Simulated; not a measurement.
# Meshes and cutoff for the phonons of MgO (P6_3mc), part 3 of 4

Aim: how dense must the meshes and how high the cutoff be for the phonons of MgO (P6_3mc)?

DFT PBEsol, scalar-relativistic, plane waves, PAW; PAW set soft_1.

So far. Step 8 (Another k mesh, k-mesh 8×8×6, q mesh 2×2×2): The highest optical mode at the zone centre (no LO-TO term) is 519.7 cm⁻¹, -0.0 cm⁻¹ against the base run. The relaxed cell has a = 3.303, c = 5.020 Å (conventional setting).

### Step 9. Another cutoff, cutoff 170 eV, k-mesh 10×10×6

The cutoff is set to 170 eV on a small fixed q mesh.

File input.yaml:

```yaml
crystal:
  lattice:
    - [3.3032685815, 0.0, 0.0]
    - [-1.6516342908, 2.8607145071, 0.0]
    - [0.0, 0.0, 5.0201178045]
  atoms:
    - { symbol: Mg, position: [0.3333333333, 0.6666666667, 0.0037098154] }
    - { symbol: Mg, position: [0.6666666667, 0.3333333333, 0.5037098154] }
    - { symbol: O, position: [0.3333333333, 0.6666666667, 0.4008901846] }
    - { symbol: O, position: [0.6666666667, 0.3333333333, 0.9008901846] }
kpoints:
  mp_grid: { grid: [10, 10, 6] }
hamiltonian:
  xc: pbesol
  pseudopotentials: { kind: paw, paw: { folder: soft_1 }, xc_functional: pbe }
scf:
  occupations: { method: fixed }
output:
  eigenvalues: true
phonons:
  method: dfpt
  qmesh: [2, 2, 2]
  temperatures: { t_max: 1000, t_step: 50 }
  qpath:
    path:
      - [[0.0, 0.0, 0.0], [0.5, 0.0, 0.0], [0.33333333, 0.33333333, 0.0], [0.0, 0.0, 0.0], [0.0, 0.0, 0.5], [0.5, 0.0, 0.5], [0.33333333, 0.33333333, 0.5], [0.0, 0.0, 0.5]]
      - [[0.5, 0.0, 0.5], [0.5, 0.0, 0.0]]
      - [[0.33333333, 0.33333333, 0.5], [0.33333333, 0.33333333, 0.0]]
    npoints: 10
basis:
  ecutwfc: 170
```

Command:

```
> dft run input.yaml --threads 4 --pin off --max-ram 16384MiB --backend cpu --events-out ev --progress --plain --runs-dir out
```

Numbers of over 12 decimals in the logs are rounded to 6 here.

Output:

```text
Warning: basis.ecutwfc = 170 eV is below the records' recommended 420 eV, and the density's cutoff is lower with it unless basis.ecutrho_ratio is high enough to keep the records' density cutoff: compare with a run at a higher cutoff
[...]
Crystal: 4 atoms, lattice volume = 47.439 Å³
Basis set: ecut = 170 eV, 251 PW (Γ), exchange–correlation on 30×30×48 points (8 copies of the dense FFT grid, shifted against one another)
Bands: 20, of which v1, the nominal top of the filled ones, is band 16 counted from 1 (15 counted from 0)
Symmetry: 12 space group operations
k-points: 56 of 600 (time reversal used)
[...]
SCF iter   1: F=—  HF=-4917.437424 eV  |F-HF|=—  |Δ(HF+E_count)|=         —  Δρ=2.17e-1  dr2=9.11e0  ethr=3.10e-3  ⟨swp⟩=3.4  Hψ=4433  notcnv=0  defer=107
[...]
SCF iter  10: F=-4914.126166 eV  HF=-4914.126166 eV  |F-HF|=9.09e-13  |Δ(HF+E_count)|=  7.37e-11  Δρ=4.03e-8  dr2=5.71e-13  ethr=1.00e-12  ⟨swp⟩=5.3  Hψ=4174  notcnv=0
SCF 1 converged in 10 iterations: F = -4914.126166 eV  dr2 = 5.71e-13
[...]
k-points: 172 of 600 (irreducible under 2 space group operations, time reversal used)
[...]
SCF iter   2: F=-4914.126166 eV  HF=-4914.126166 eV  |F-HF|=0.00e0  |Δ(HF+E_count)|=  1.10e-10  Δρ=3.77e-8  dr2=5.61e-13  ethr=1.00e-12  ⟨swp⟩=5.0  Hψ=9805  notcnv=0
SCF 2 converged in 2 iterations: F = -4914.126166 eV  dr2 = 5.61e-13
[...]
Bands: 17, of which v1, the nominal top of the filled ones, is band 16 counted from 1 (15 counted from 0)
k-points: 90 of 600 (irreducible under 4 space group operations, time reversal used)
[...]
Eigensolver: Dense (90 Hₖ)
SCF iter   1: F=—  HF=-4949.111539 eV  |F-HF|=—  |Δ(HF+E_count)|=         —  Δρ=1.96e-1  dr2=8.83e0  ethr=1.00e-1
[...]
SCF iter   7: F=-4945.985363 eV  HF=-4945.985363 eV  |F-HF|=9.69e-9  |Δ(HF+E_count)|=   8.47e-7  Δρ=7.50e-6  dr2=1.97e-8  ethr=5.15e-9
SCF 1 converged in 7 iterations: F = -4945.985363 eV  dr2 = 1.97e-8
[...]
SCF converged after 10 iterations
Free energy (F): -4914.126166 eV
[...]
Internal energy: -4914.126166 eV  (E = F + TS)
E sigma→0 (E₀):  -4914.126166 eV
Fermi energy:    4.760407 eV
[...]
--- Band table (eV; the first three rows and the last of 56) ---
  k-point 0: bands = [... 12 lower, 4.1802, 4.2338, 4.3628, 4.3628, 7.6239, 12.9639, 15.0277, 18.9942]
  k-point 1: bands = [... 12 lower, 3.9067, 4.4194, 4.4194, 4.4701, 8.2185, 12.5482, 15.7903, 18.9934]
  k-point 2: bands = [... 12 lower, 3.9538, 3.9538, 4.3751, 4.3751, 9.2252, 11.6658, 16.7315, 19.0831]
  k-point 55: bands = [... 12 lower, 2.9873, 2.9873, 4.2650, 4.2650, 13.2606, 13.2606, 14.7591, 14.7591]
[...]
ASR residual: 1.411e-1 → 0.000e0 eV/Å²; symmetrization residual: 4.658e-6 eV/Å²
  ASR residual per site (eV/Å²): 1.30e-1 1.30e-1 1.41e-1 1.41e-1
[...]
Unit cell's response to a homogeneous field: 3 representative field directions (Σ response iterations 15)
  ε∞ (high-frequency dielectric tensor):
        3.013435     0.000000    -0.000000
        0.000000     3.013435     0.000000
       -0.000000     0.000000     3.237921
  ε⁰ (static dielectric tensor): not given — the deck does not say what the cell's rigid motions are, and on a molecule in a box or a wire the rigid rotations would enter the sum over the modes at Γ. For a crystal or a slab, whose only rigid motions are the translations, set phonons.rigid_motions: translations.
  Born effective charges Z* (e; rows j = field, columns β = displacement):
    site 0:
         1.78612    0.00000   -0.00000
         0.00000    1.78612   -0.00000
        -0.00000    0.00000    1.82950
    site 1:
         1.78612    0.00000   -0.00000
         0.00000    1.78612    0.00000
         0.00000    0.00000    1.82950
    site 2:
        -1.78612   -0.00000    0.00000
        -0.00000   -1.78612    0.00000
        -0.00000   -0.00000   -1.82950
    site 3:
        -1.78612   -0.00000   -0.00000
        -0.00000   -1.78612   -0.00000
         0.00000   -0.00000   -1.82950
  Z* charge neutrality: 2.241e-1 e pre-enforcement
  solved inside a basis spanned on the 10×10×6 k-mesh, on 10×10×6 k-points, its susceptibility summed on 14×14×8: ε∞ is read to err by 6.5e-2, Z* by 1.4e-1 e; Z* is corrected for what the basis lacks
  optical modes at Γ without the LO–TO term, one row a degenerate level:
      ω (cm⁻¹)  modes    IR ((D/Å)²/amu)
        179.97      2             0.0000
        453.63      1             0.0000
        565.81      1            16.0073
        582.20      2            30.5142
        598.21      2             0.0000
        696.56      1             0.0000
  optical modes at Γ + LO–TO along q̂ = [1.0000, 0.0000, 0.0000]:
      ω (cm⁻¹)  modes    IR ((D/Å)²/amu)
        179.97      2             0.0000
        453.63      1             0.0000
        565.81      1            16.0073
        582.20      1            15.2571
        598.21      2             0.0000
        696.56      1             0.0000
        752.72      1            15.2571
  optical modes at Γ + LO–TO along q̂ = [0.0000, 1.0000, 0.0000]:
      ω (cm⁻¹)  modes    IR ((D/Å)²/amu)
        179.97      2             0.0000
        453.63      1             0.0000
        565.81      1            16.0073
        582.20      1            15.2571
        598.21      2             0.0000
        696.56      1             0.0000
        752.72      1            15.2571
  optical modes at Γ + LO–TO along q̂ = [0.0000, 0.0000, 1.0000]:
      ω (cm⁻¹)  modes    IR ((D/Å)²/amu)
        179.97      2             0.0000
        453.63      1             0.0000
        582.20      2            30.5142
        598.21      2             0.0000
        696.56      1             0.0000
        736.48      1            16.0073
--- Phonons (arbitrary-q DFPT): 4 irreducible q on the 2×2×2 mesh ---
[...]
interpolated dispersion: 94 rows × 12 modes
[...]
zero-point energy: 0.333022 eV/cell   skipped modes (ω ≤ 0): 8, of them read as no rigid motion or as one in doubt: 5 (4.649e-3 modes/cell left out, lowest -24.83 cm⁻¹)   left out of the sums: 4.30e-4 of the cell's modes: C_V's classical limit lies that fraction below 3 k_B per atom; for a crystal, a wire or a layer, F and S can be off by more, and a phonons.interpolated_qmesh denser along its periods is the remedy for the sampling
```

The job ended after 63 s (4 threads of Arm Neoverse V1, shared host; peak memory 0.83 GiB).

The run finished; it serves as a test, and its numbers are not taken as the result.

### Step 10. Another cutoff, cutoff 230 eV, k-mesh 10×10×6

The cutoff is set to 230 eV on a small fixed q mesh.

Edit input.yaml of step 9 so:

```diff
@@ -30,2 +30,2 @@
 basis:
-  ecutwfc: 170
+  ecutwfc: 230
```

Output:

```text
[...]
Crystal: 4 atoms, lattice volume = 47.439 Å³
Basis set: ecut = 230 eV, 379 PW (Γ), exchange–correlation on 36×36×60 points (8 copies of the dense FFT grid, shifted against one another)
Bands: 20, of which v1, the nominal top of the filled ones, is band 16 counted from 1 (15 counted from 0)
Symmetry: 12 space group operations
k-points: 56 of 600 (time reversal used)
[...]
SCF iter   1: F=—  HF=-4945.246550 eV  |F-HF|=—  |Δ(HF+E_count)|=         —  Δρ=9.70e-2  dr2=2.03e0  ethr=3.10e-3  ⟨swp⟩=4.0  Hψ=4706  notcnv=0  defer=46
[...]
SCF iter  10: F=-4944.750078 eV  HF=-4944.750078 eV  |F-HF|=1.82e-12  |Δ(HF+E_count)|=  5.82e-11  Δρ=6.93e-8  dr2=1.88e-12  ethr=1.00e-12  ⟨swp⟩=4.8  Hψ=6747  notcnv=0
SCF 1 converged in 10 iterations: F = -4944.750078 eV  dr2 = 1.88e-12
[...]
k-points: 172 of 600 (irreducible under 2 space group operations, time reversal used)
[...]
SCF iter   2: F=-4944.750078 eV  HF=-4944.750078 eV  |F-HF|=2.73e-12  |Δ(HF+E_count)|=  2.63e-10  Δρ=4.00e-8  dr2=7.18e-13  ethr=1.00e-12  ⟨swp⟩=4.8  Hψ=10965  notcnv=0
SCF 2 converged in 2 iterations: F = -4944.750078 eV  dr2 = 7.18e-13
[...]
SCF converged after 10 iterations
Free energy (F): -4944.750078 eV
[...]
Internal energy: -4944.750078 eV  (E = F + TS)
E sigma→0 (E₀):  -4944.750078 eV
Fermi energy:    4.826925 eV
[...]
--- Band table (eV; the first three rows and the last of 56) ---
  k-point 0: bands = [... 12 lower, 4.0554, 4.5427, 4.5427, 4.8091, 8.0336, 13.1584, 14.9305, 18.9037]
  k-point 1: bands = [... 12 lower, 4.1424, 4.4835, 4.5700, 4.5700, 8.5138, 12.6545, 15.4878, 18.9171]
  k-point 2: bands = [... 12 lower, 4.3464, 4.3464, 4.5120, 4.5120, 9.5088, 11.6923, 16.5724, 19.0389]
  k-point 55: bands = [... 12 lower, 2.8313, 2.8313, 4.5093, 4.5093, 13.0464, 13.0464, 14.6992, 14.6992]
[...]
ASR residual: 3.664e-3 → 0.000e0 eV/Å²; symmetrization residual: 1.278e-6 eV/Å²
  ASR residual per site (eV/Å²): 3.66e-3 3.66e-3 2.22e-3 2.22e-3
[...]
Unit cell's response to a homogeneous field, on a k mesh of 10×10×6: 2 representative field directions (Σ response iterations 15)
  ε∞ (high-frequency dielectric tensor):
        3.085261     0.000000     0.000000
        0.000000     3.085261     0.000000
        0.000000     0.000000     3.205233
[...]
Born effective charges Z* (e; rows j = field, columns β = displacement):
    site 0:
         1.78720    0.00000    0.00000
         0.00000    1.78720    0.00000
        -0.00000    0.00000    1.90063
    site 1:
         1.78720    0.00000   -0.00000
         0.00000    1.78720   -0.00000
         0.00000    0.00000    1.90063
    site 2:
        -1.78720   -0.00000   -0.00000
        -0.00000   -1.78720   -0.00000
        -0.00000    0.00000   -1.90063
    site 3:
        -1.78720   -0.00000    0.00000
        -0.00000   -1.78720    0.00000
         0.00000    0.00000   -1.90063
  Z* charge neutrality: 1.348e-4 e pre-enforcement
  k-mesh period / interband length: 30.1 Å / 1.79 Å = 16.85 at k = (0.0000, 0.0000, 0.0000), direct gap 3.224 eV — 14 or more, which is no proof of convergence
  optical modes at Γ without the LO–TO term, one row a degenerate level:
      ω (cm⁻¹)  modes    IR ((D/Å)²/amu)
        166.29      2             0.0000
        384.60      1            17.2762
        384.76      1             0.0000
        445.51      1             0.0000
        458.67      2             0.0000
        478.09      2            30.5511
  optical modes at Γ + LO–TO along q̂ = [1.0000, 0.0000, 0.0000]:
      ω (cm⁻¹)  modes    IR ((D/Å)²/amu)
        166.29      2             0.0000
        384.60      1            17.2762
        384.76      1             0.0000
        445.51      1             0.0000
        458.67      2             0.0000
        478.09      1            15.2755
        671.69      1            15.2755
  optical modes at Γ + LO–TO along q̂ = [0.0000, 1.0000, 0.0000]:
      ω (cm⁻¹)  modes    IR ((D/Å)²/amu)
        166.29      2             0.0000
        384.60      1            17.2762
        384.76      1             0.0000
        445.51      1             0.0000
        458.67      2             0.0000
        478.09      1            15.2755
        671.69      1            15.2755
  optical modes at Γ + LO–TO along q̂ = [0.0000, 0.0000, 1.0000]:
      ω (cm⁻¹)  modes    IR ((D/Å)²/amu)
        166.29      2             0.0000
        384.76      1             0.0000
        445.51      1             0.0000
        458.67      2             0.0000
        478.09      2            30.5511
        624.70      1            17.2762
--- Phonons (arbitrary-q DFPT): 4 irreducible q on the 2×2×2 mesh ---
[...]
interpolated dispersion: 94 rows × 12 modes
[...]
```

The job ended after 41 s (4 threads; peak memory 0.54 GiB; 2.6 min of CPU time).

The run finished; it serves as a test, and its numbers are not taken as the result.

[end of part 3 of 4]

[Logs are printed without paths, hosts, clocks, repeated set-up lines and the standing remarks that a program may print on its own settings, such as how far it seeks lower states.]

[Hosts, paths, dates, database ids (printed as entryN), source tags and the programs' standing remarks are cut or masked in the printed files.]
